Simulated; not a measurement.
# Mo_Ru in RuS2 (Pa-3), charge −1, part 2 of 2

How does the lattice of RuS2 (Pa-3) respond to Mo_Ru at charge −1, and which states lie at the filling edge? The model is a cell of 24 host atoms with 1 Ru taken out and 1 Mo put in.

Plane-wave PAW DFT, PBEsol; relaxation and single points of a defect supercell at fixed charge in a uniform background.

So far: The starting structure; Geometry, PBEsol.

### 3. Levels and charges at this geometry

Level of this step: plane-wave PAW DFT, PBEsol; single point of a charged defect supercell on the structure relaxed with PBEsol; PAW set soft_1.

The energy is taken again at a 3×3×3 Γ-centred mesh, on the same structure. This run also reports how far each state near the gap is spread, and the spin density at the nuclei.

The sampling is now a 3×3×3 Γ-centred mesh.

qm1_M1.point/input.yaml reads:

```yaml
crystal:
  checkpoint: "../qm1_M1.relax.run"
  host: checkpoint
total_charge: -1
basis:
  ecutwfc: 420
  xc_grid: 2
hamiltonian:
  xc: pbesol
  pseudopotentials: { kind: paw, paw: { folder: soft_1 }, xc_functional: pbe }
kpoints:
  mp_grid: { grid: [3, 3, 3] }
magnetization:
  spin_polarized: true
  initial_magnetization: 1
  spin_locking: { lock_magnetization: hard }
scf:
  occupations: { method: fermi_dirac, width: 0.01 }
  max_iter: 100
output:
  forces: true
  eigenvalues: true
  charged_corrections:
    epsilon: 16.58
    static_epsilon: 20.97
    defect_position: [0.5, 0.5, 0.5]
  eigenstates: { localisation: true }
  populations: true
  efg: {}
  band_densities: [{ bands: [v1, v1] }, { bands: [c1, c1] }]
  write_density: true
  write_potential: true
  volumetric_format: npy
checkpoint:
  read: "../qm1_M1.relax.run"
  write: "../qm1_M1.point.run"
  compress: false
  write_wavefunctions: false
  write_every: 100000
```

The run is started by

```
$ dft run input.yaml --threads 4 --pin off --max-ram 15073MiB --backend cpu --events-out ev --progress --plain --runs-dir out
```

Numbers of over 12 decimals in the logs are rounded to 6 here.

Log:

```text
[...]
Warning: the atoms were moved onto the symmetric positions of the space group found under crystal.symmetry.tolerance 1.0e-5 (fractional; [...]
Warning: checkpoint.read: the run can stay near the saved state's solution: 22 site(s) moved relative to the saved geometry (max |Δs| = 6.265e-6 fractional); [...]
crystal.checkpoint: the structure is that of <dir>, a `relax` run, at its step 5: its result, under pbesol at a charge of -1 e; 24 atoms read, 1 with a starting moment; crystal.structure_sha256 for this input is
Mo, Ru: output.efg is read without spin–orbit coupling, which moves field gradients at and beside such atoms by some per cent and up to a factor of two; PAW files take it under magnetization.noncollinear and magnetization.spin_orbit
[...]
Crystal: 24 atoms, lattice volume = 347.637 Å³
Basis set: ecut = 420 eV, 6855 PW (Γ), exchange–correlation on 108×108×108 points (8 copies of the dense FFT grid, shifted against one another)
Bands: 136, of which v1, the nominal top of the filled ones, is band 112 counted from 1 (111 counted from 0)
Symmetry: 6 space group operations
[...]
k-points: 6 of 27
[...]
Starting moments: Σ|m| = 1 μB on 1 of 24 sites; this step starts from the density that it was given
[...]
iter 1 solved again at ethr=3.60e-6 eV; its pass at ethr=3.10e-3 eV (dr2=8.04e-3 eV) is discarded
[...]
SCF iter   9: F=-59772.751055 eV  HF=-59772.751055 eV  |F-HF|=3.90e-9  |Δ(HF+E_count)|=   2.61e-9  Δρ=4.25e-7 (↑4.25e-7 ↓4.11e-7)  dr2=4.44e-9  dr2_m=1.84e-11  M=1.000 μB ∫|m|=1.106 μB  ethr=4.56e-12  ⟨swp⟩=8.0  Hψ=8566  notcnv=0
SCF 1 converged in 9 iterations: F = -59772.751055 eV  dr2 = 4.44e-9
[...]
SCF converged after 9 iterations
[...]
Magnetization: 1.0000 μB (112.0000 up, 111.0000 down)
Absolute magnetization: 1.1056 μB (∫|ρ↑−ρ↓|, with the PAW one-centre terms)
[...]
Per-site moments (μB) at R_I (Å): [(0.014587, 0.959222), (0.024715, 0.957878), (0.024715, 0.957878), [... 21 left out ...]
Free energy (F): -59772.751055 eV
[...]
Internal energy: -59772.748769 eV  (E = F + TS)
E sigma→0 (E₀):  -59772.749912 eV
Entropy (-TS):   -0.002286 eV (-0.095 meV/atom)
Fermi energy:    14.100160 (↑ 14.135684, ↓ 14.080742) eV
[...]
--- Forces (eV/Å), atoms counted from 1 ---
  atom   1  Ru     0.00000000    -0.00000000     0.00000000
  atom   2  Ru     0.00000000    -0.00000000     0.00000000
  [... 5 atoms left out ...]
  atom   8  Mo    -0.00000000     0.00000000     0.00000000
  atom   9  S     -0.01789998     0.01275768    -0.05202929
  [... 1 atom left out ...]
  atom  11  S      0.00520218    -0.04470979    -0.02896639
  atom  12  S      0.01275768    -0.05202929    -0.01789998
  [... 1 atom left out ...]
  atom  14  S     -0.05202929    -0.01789998     0.01275768
  [... 4 atoms left out ...]
  atom  19  S      0.05202929     0.01789998    -0.01275768
  atom  20  S      0.04470979     0.02896639    -0.00520218
  atom  21  S     -0.01275768     0.05202929     0.01789998
  [... 1 atom left out ...]
  atom  23  S      0.02896639    -0.00520218     0.04470979
  atom  24  S      0.01789998    -0.01275768     0.05202929
  max |Σ_I F_I| component: 4.68e-17 eV/Å
--- PAW observables at the nuclei: V_zz in 10²¹ V/m², potentials from the cell's mean, atoms counted from 1 ---
  [... 14 lines on atoms farther from the defect left out ...]
  atom   8  Mo V_zz =    +5.944412   η = 0.0000   by run symmetry: allowed
            electrostatic potential = -6356.670858 V   contact ρ = 618822.995950 e/Å³   contact ρ_s (e/Å³): all electrons -0.809867, valence -0.231431
  atom   9  S  V_zz =   +14.082895   η = 0.4212   by run symmetry: allowed
[...]
atom  11  S  V_zz =   +11.964048   η = 0.0208   by run symmetry: allowed
[...]
atom  12  S  V_zz =   +14.082895   η = 0.4212   by run symmetry: allowed
[...]
atom  14  S  V_zz =   +14.082895   η = 0.4212   by run symmetry: allowed
[...]
atom  19  S  V_zz =   +14.082895   η = 0.4212   by run symmetry: allowed
[...]
atom  20  S  V_zz =   +11.964048   η = 0.0208   by run symmetry: allowed
[...]
atom  21  S  V_zz =   +14.082895   η = 0.4212   by run symmetry: allowed
[...]
atom  23  S  V_zz =   +11.964048   η = 0.0208   by run symmetry: allowed
[...]
atom  24  S  V_zz =   +14.082895   η = 0.4212   by run symmetry: allowed
[...]
--- Charged-cell corrections in eV (Makov–Payne, q = -1.000 e, ε = 16.580 of the electrons, 20.970 with the ions) ---
[...]
E_corr1          = +0.178375  (monopole, q²α_M/2εL)
  F Makov-Payne    = n/a  (the rows are of the electrons' constant alone; dft place-levels tells what screens the charge)
[...]
--- Band table (eV; the first three rows and the last of 12) ---
[...]
[... further k-points left out ...]
--- Löwdin populations: 24 sites ---
  site symbol       q [e]    m [muB]
     0     Ru     15.9584     0.0162
     1     Ru     15.9547     0.0295
  [... 5 atoms left out ...]
     7     Mo     14.0510     0.8109
     8      S      5.9248     0.0020
  [... 1 atom left out ...]
    10      S      5.9396     0.0001
    11      S      5.9248     0.0020
  [... 1 atom left out ...]
    13      S      5.9248     0.0020
  [... 4 atoms left out ...]
    18      S      5.9248     0.0020
    19      S      5.9396     0.0001
    20      S      5.9248     0.0020
  [... 1 atom left out ...]
    22      S      5.9396     0.0001
    23      S      5.9248     0.0020
  spilling = 0.010680 (of n_electrons = 223.000000)
--- Band densities, each state counted as filled ---
  window                                       electrons  max residual (eV)  cut levels
  bands: [v1, v1]                    1.000000 + 1.000000             1.5e-4           1
  bands: [c1, c1]                    1.000000 + 1.000000             1.5e-4           0
```

It took 30 s on 4 threads of Arm Neoverse V1, shared host; peak memory 1.5 GiB.

Under PBEsol at a 3×3×3 Γ-centred mesh the largest force component on this structure is 0.05 eV/Å.

From eigenstates.tsv, first k-point; energies on the run's zero. The participation number counts the atoms that a state is spread over, of 24; bands count from 0.

| spin | band | energy (eV) | occupation | participation | largest share on | share |
| --- | --- | --- | --- | --- | --- | --- |
| down | 106 | 13.131 | 1.00 | 8.8 | Ru6 | 0.22 |
| down | 107 | 13.131 | 1.00 | 8.8 | Ru1 | 0.20 |
| down | 108 | 13.177 | 1.00 | 8.9 | Ru7 | 0.15 |
| down | 109 | 13.863 | 1.00 | 4.7 | Mo8 | 0.42 |
| down | 110 | 13.863 | 1.00 | 4.7 | Mo8 | 0.42 |
| down | 111 | 13.935 | 1.00 | 18.2 | S15 | 0.06 |
| down | 112 | 14.345 | 0.00 | 4.0 | Mo8 | 0.48 |
| down | 113 | 15.974 | 0.00 | 11.3 | Ru2 | 0.12 |
| down | 114 | 16.044 | 0.00 | 11.5 | Ru1 | 0.14 |
| down | 115 | 16.071 | 0.00 | 10.3 | S16 | 0.15 |
| down | 116 | 16.143 | 0.00 | 11.2 | S10 | 0.11 |
| up | 107 | 13.095 | 1.00 | 8.7 | Ru1 | 0.19 |
| up | 108 | 13.128 | 1.00 | 9.7 | Ru1 | 0.13 |
| up | 109 | 13.681 | 1.00 | 4.6 | Mo8 | 0.43 |
| up | 110 | 13.681 | 1.00 | 4.6 | Mo8 | 0.43 |
| up | 111 | 13.695 | 1.00 | 4.0 | Mo8 | 0.47 |
| up | 112 | 13.931 | 1.00 | 18.2 | S15 | 0.06 |
| up | 113 | 15.955 | 0.00 | 11.6 | Ru2 | 0.12 |
| up | 114 | 15.972 | 0.00 | 12.1 | Ru1 | 0.13 |
| up | 115 | 16.070 | 0.00 | 10.3 | S16 | 0.15 |
| up | 116 | 16.143 | 0.00 | 11.2 | S10 | 0.12 |
| up | 117 | 16.143 | 0.00 | 11.2 | S11 | 0.13 |

Valence electrons by atom (Löwdin), nearest atoms first, with the excess over far atoms of the same element, which can also hold differences between inequivalent host sites (the log counts sites from 0):

| atom | distance from the centre (Å) | electrons | excess |
| --- | --- | --- | --- |
| Mo8 | 0.01 | 14.051 | - |
| S9 | 2.35 | 5.925 | -0.001 |
| S21 | 2.35 | 5.925 | -0.001 |
| S19 | 2.36 | 5.925 | -0.001 |
| S14 | 2.36 | 5.925 | -0.001 |
| S12 | 2.36 | 5.925 | -0.001 |
| S24 | 2.36 | 5.925 | -0.001 |
| S11 | 3.56 | 5.940 | 0.014 |

The largest moments in the atoms' spheres: Mo8 0.50, Ru5 0.02, Ru2 0.02, Ru3 0.02, Ru4 0.01, Ru1 0.01 μB.

Isotropic hyperfine couplings from the contact spin densities (Fermi contact term with core polarisation, no dipolar part), the largest:

| atom | isotope | distance from the centre (Å) | contact spin density (e/Å³) | A (MHz) |
| --- | --- | --- | --- | --- |
| Mo8 | 95Mo | 0.01 | -0.810 | 35.1 |
| Ru1 | 101Ru | 3.94 | 0.124 | -4.2 |
| Ru4 | 101Ru | 3.94 | 0.124 | -4.2 |
| Ru6 | 101Ru | 3.95 | 0.124 | -4.2 |
| S10 | 33S | 3.57 | -0.0781 | -4.0 |
| S11 | 33S | 3.56 | -0.0781 | -4.0 |
| S13 | 33S | 3.57 | -0.0781 | -4.0 |
| S20 | 33S | 3.56 | -0.0781 | -4.0 |
| S22 | 33S | 3.57 | -0.0781 | -4.0 |
| S23 | 33S | 3.56 | -0.0781 | -4.0 |

Spin density in the ac plane at fractional y = 0.500, through the centre, with atoms of Ru and Mo within 0.45 Å of it.

Values in e/Å³, 12 rows by 16 columns, each cell a mean:
```
0.01 0.02 0.01 0.00 0.00 0.00 0.00 0.01 0.01 0.01 0.00 0.00 0.00 0.00 0.00 0.00
0.00 0.01 0.01 0.00 0.00 0.00 0.00 0.00 0.00 0.00 0.00 0.00 0.00 0.00 0.00 0.00
0.00 0.00 0.00 0.00 0.00 0.00 0.00 0.00 0.00 0.00 0.00 0.00 0.00 0.00 0.00 0.00
0.00 0.00 0.00 0.00 0.00 0.01 0.01 0.01 0.02 0.01 0.00 0.00 0.00 0.00 0.00 0.00
0.00 0.00 0.00 0.00 0.00 0.02 0.08 0.05 0.12 0.08 0.02 0.00 0.00 0.00 0.00 0.00
0.01 0.01 0.00 0.00 0.00 0.02 0.08 0.15 0.23 0.21 0.05 0.01 0.00 0.00 0.01 0.01
0.00 0.01 0.00 0.00 0.00 0.02 0.12 0.28 0.14 0.11 0.03 0.01 0.00 0.00 0.00 0.00
0.00 0.00 0.00 0.00 0.00 0.01 0.03 0.07 0.04 0.04 0.04 0.01 0.00 0.00 0.00 0.00
0.00 0.00 0.00 0.00 0.00 0.00 0.00 0.01 0.01 0.00 0.01 0.00 0.00 0.00 0.00 0.00
0.00 0.00 0.00 0.00 0.00 0.00 0.00 0.00 0.00 0.00 0.00 0.00 0.00 0.00 0.00 0.00
0.00 0.00 0.00 0.00 0.00 0.00 0.00 0.01 0.01 0.00 0.00 0.00 0.00 0.01 0.01 0.01
0.01 0.00 0.00 0.00 0.00 0.00 0.01 0.01 0.01 0.00 0.00 0.00 0.00 0.00 0.01 0.02
```
Columns run along a (7.9 Å), rows up along c (7.9 Å). Atoms in or near the plane, at fractional coordinates: Ru at (0.00, 0.50), Ru at (0.50, 0.00), Ru at (0.00, 0.00), Mo at (0.50, 0.50).

Valence density in the ac plane at fractional y = 0.500, through the centre, with atoms of Ru and Mo within 0.45 Å of it. It is the smooth field of the valence electrons, not physical close to the nuclei.

Ten even steps from '_' (0 e/Å³) to '@' (11 e/Å³), each cell a mean:
```
@@##::____________..++@@##::____________..++
====::______________..====::______________..
__..____________________..__________________
____________________________________________
____________________________________________
____________________________________________
____________________________________________
____________________________________________
..________________..::..________________::::
++::____________..--++==..____________..==##
@@++..____________--++**==..____________==%%
@@##::____________..==++++::____________..++
====::______________..----::______________..
__..____________________..__________________
____________________________________________
____________________________________________
____________________________________________
____________________________________________
____________________________________________
..________________::::..________________::::
++::____________..==##++::____________..==##
@@++..____________==@@@@++..____________--%%
```
Columns run along a (7.9 Å), rows up along c (7.9 Å). Atoms in or near the plane, at fractional coordinates: Ru at (0.00, 0.50), Ru at (0.50, 0.00), Ru at (0.00, 0.00), Mo at (0.50, 0.50).

Electrostatic potential energy in the ac plane at fractional y = 0.500, through the centre, with atoms of Ru and Mo within 0.45 Å of it. With pseudopotentials it is smooth inside the atoms' cores, unlike the true potential.

Ten even steps from '0' (-75 eV) to '9' (17 eV), each cell a mean:
```
0048999986100489999961
2248987788622589999986
7678975568876789999999
9999986457999999999999
9999998657999999999999
9999999888999999999999
9999999999999999999999
9999999988899999999888
6899999975568999999754
1589999963225899999620
0169999974102699999730
0048999986212589999961
2258999998633589999986
7678999999876789999999
9999999999998899999999
9999999999999889999999
9999999999998768999999
9999999999998655799999
9999999988899754689988
6899999975468876689754
1589999972015898899620
0169999973001699999720
```
Columns run along a (7.9 Å; values clipped at the 3rd and 97th percentile), rows up along c (7.9 Å). Atoms in or near the plane, at fractional coordinates: Ru at (0.00, 0.50), Ru at (0.50, 0.00), Ru at (0.00, 0.00), Mo at (0.50, 0.50).

### 4. A series in k-mesh

qm1_M1.s0/input.yaml reads:

```yaml
crystal:
  checkpoint: "../qm1_M1.relax.run"
  host: checkpoint
total_charge: -1
basis:
  ecutwfc: 420
  xc_grid: 2
hamiltonian:
  xc: pbesol
  pseudopotentials: { kind: paw, paw: { folder: soft_1 }, xc_functional: pbe }
kpoints:
  mp_grid: { grid: [1, 1, 1] }
magnetization:
  spin_polarized: true
  initial_magnetization: 1
  spin_locking: { lock_magnetization: hard }
scf:
  occupations: { method: fermi_dirac, width: 0.01 }
  max_iter: 100
output:
  forces: true
  eigenvalues: true
  charged_corrections:
    epsilon: 16.58
    static_epsilon: 20.97
    defect_position: [0.5, 0.5, 0.5]
checkpoint:
  read: "../qm1_M1.relax.run"
  write: "../qm1_M1.s0.run"
  compress: false
  write_wavefunctions: false
  write_every: 100000
```

Single points on the same structure, on Arm Neoverse V1, shared host:

| setting | threads | energy less the last (eV) | largest force (eV/Å) | SCF cycles | time | peak memory (GiB) |
| --- | --- | --- | --- | --- | --- | --- |
| 1x1x1 Gamma | 4 | -5.0721 | 0.340 | 16 | 6.8 s | 0.66 |
| 1x1x1 quarter point | 4 | -2.4064 | 0.374 | 10 | 6.1 s | 0.8 |
| 1x1x1 zone corner | 4 | 0.6389 | 0.410 | 11 | 6.2 s | 0.77 |
| 2x2x2 Gamma | 4 | 0.2786 | 0.131 | 9 | 12 s | 1.2 |
| 3x3x3 Gamma | 4 | 0.0000 | 0.052 | 9 | 25 s | 1.5 |

From the caveats of place-levels on the PBEsol run of this state at a 3×3×3 Γ-centred mesh, each cut to its opening words:

- charge −1 (1 μB): it parts from the run at its places by a charge that spreads by about 1.7 Å along one vector (1.1 Å or more is wide), by its potential at epsilon 16.58, taken [...]
- charge −1 (1 μB): its alignment with the host at atomic sites is doubtful: the cell is too small to show whether the defect's potential has decayed: take a larger one
- charge −1 (1 μB): its moments are held at its close (magnetization.spin_locking), by a field of 0.027 eV a Bohr magneton, and its energy and levels are of the state that this [...]

### 5. Results

```json
{"charge": "−1", "total moment": "1.00 μB, locked in the input", "energy gained in the first finished relaxation of this state as set up": "0.70 eV, from the randomly displaced start", "largest displacement from the ideal sites": "0.02 Å", "neighbours of Mo8": "S 2.36, S 2.36, S 2.36, S 2.36, S 2.36, S 2.36 Å", "move of Mo8 off its site": "0.00 Å", "states at the filling edge": "filled in part", "largest moment in an atom's sphere": "0.50 μB on Mo8"}
```

At charge −1 the cell relaxes by 0.70 eV from its start (a figure that depends in part on that start) in its first finished relaxation; after the last one (PBEsol) atoms stand up to 0.02 Å from the ideal sites. place-levels (PBEsol) holds charge −1 at 1 μB, and puts (0/−1) at 0.51 eV above the valence top, with a gap of 0.48 eV. The energy fell by 0.697 eV from the randomly displaced start; against the sites as typed, S11 ends farthest off, by 0.02 Å, once the mean shift is taken out. Against a neutral run at the same places, place-levels reads the difference in charge as wide (1.73 Å where it is widest against the cell, wide from 1.12 Å); the carrier so read can be that of either run. Under PBEsol at a 3×3×3 Γ-centred mesh, some levels at the filling edge are filled in part, under a smearing of 0.01 eV. What this leaves open: the images are only 7.9 Å apart; PBEsol makes the gap too small and tends to spread out bound carriers; spin–orbit coupling, which can matter with heavy atoms, is left out.

[Logs are printed without paths, hosts, clocks, repeated set-up lines and the standing remarks that a program may print on its own settings, such as how far it seeks lower states.]

[Hosts, paths, dates, database ids (printed as entryN), source tags and the programs' standing remarks are cut or masked in the printed files.]

[A defect's name tells the site on which it was built; relaxed atoms can leave that site.]

[For some hosts the program warned that the k-mesh of the response run may be too coarse for force constants and the static dielectric constant; such warnings are not shown here.]
